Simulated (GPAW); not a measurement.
Two runs for the Ti L₃ edge of atom 1 in KTiS2 (R-3m). Run A: GPAW, LDA, excited-electron core hole (neutral cell), 16-atom cell with 7.3 Å between holes, 4×4×4 k points, dipole transitions, Gaussian full width 0.9 eV up to 4 eV, rising linearly to 3.5 eV at 25 eV. Run B has a fault in its input.

Energy from the lowest empty level; intensity scaled to a mean of 1 over the first 20 eV:

```tsv
E (eV)	A	B
-2.0	0.00	0.00
-1.5	0.00	0.00
-1.0	0.06	0.02
-0.5	1.12	0.41
0.0	5.12	1.98
0.5	7.14	3.80
1.0	5.08	5.39
1.5	6.22	5.83
2.0	4.73	4.71
2.5	1.18	2.77
3.0	0.31	1.08
3.5	0.30	0.60
4.0	0.25	0.45
4.5	0.22	0.41
5.0	0.23	0.37
5.5	0.27	0.31
6.0	0.31	0.29
6.5	0.37	0.36
7.0	0.48	0.53
7.5	0.59	0.73
8.0	0.67	0.77
8.5	0.68	0.68
9.0	0.64	0.59
9.5	0.60	0.54
10.0	0.57	0.54
10.5	0.52	0.53
11.0	0.44	0.51
11.5	0.35	0.46
12.0	0.29	0.42
12.5	0.27	0.38
13.0	0.27	0.35
13.5	0.27	0.33
14.0	0.28	0.32
14.5	0.28	0.32
15.0	0.29	0.34
15.5	0.30	0.37
16.0	0.31	0.40
16.5	0.33	0.43
17.0	0.34	0.45
17.5	0.35	0.47
18.0	0.37	0.47
18.5	0.38	0.47
19.0	0.38	0.46
19.5	0.38	0.45
20.0	0.37	0.42
20.5	0.35	0.40
21.0	0.33	0.38
21.5	0.33	0.37
22.0	0.33	0.37
22.5	0.35	0.38
23.0	0.37	0.39
23.5	0.39	0.40
24.0	0.41	0.41
24.5	0.42	0.42
25.0	0.42	0.42
25.5	0.43	0.42
26.0	0.42	0.43
26.5	0.42	0.43
27.0	0.41	0.44
27.5	0.41	0.45
28.0	0.41	0.45
28.5	0.41	0.45
29.0	0.41	0.45
29.5	0.41	0.45
30.0	0.41	0.44
30.5	0.40	0.43
31.0	0.39	0.42
31.5	0.38	0.40
```

Q: What went wrong in run B?

The cutoff is far too low. The scaled spectrum changes by 38 % r.m.s. The highest intensity below 24 eV goes from 0.4 eV (7.24) to 1.3 eV (5.94). Other settings could leave a like mark; this is the one that was changed.

Run times and hardware (GPAW, LDA, KTiS2), all on 4 MPI ranks of Arm Neoverse V2, shared host:

| run | atoms | k-mesh | cutoff | spectrum's k-mesh | empty bands | core hole | wall time |
| --- | --- | --- | --- | --- | --- | --- | --- |
| SCF | 4 | 8×8×8 | 430 eV | – | – | – | 86 s |
| core-level spectrum | 16 | 3×3×3 | 430 eV | 4×4×4 | 224 | XCH | 9.6 min |
| core-level spectrum (altered settings) | 16 | 3×3×3 | 120 eV | 4×4×4 | 224 | XCH | 1.8 min |

[Banner, clock and machine lines of the logs are left out without a mark of their own.]

[Logs are printed without paths, hosts, clocks, repeated set-up lines and the standing remarks that a program may print on its own settings, such as how far it seeks lower states.]

[Hosts, paths, dates, database ids (printed as entryN), source tags and the programs' standing remarks are cut or masked in the printed files.]

[Lists of maxima count a maximum above −3 eV only where it reaches 4 % of the highest in the window and stands out from its surroundings by 2 % of it (1.5 % where it reaches 55 %); shoulders and weaker maxima are passed over, and of the rest the first, up to two pre-edge ones and the few strongest are named.]
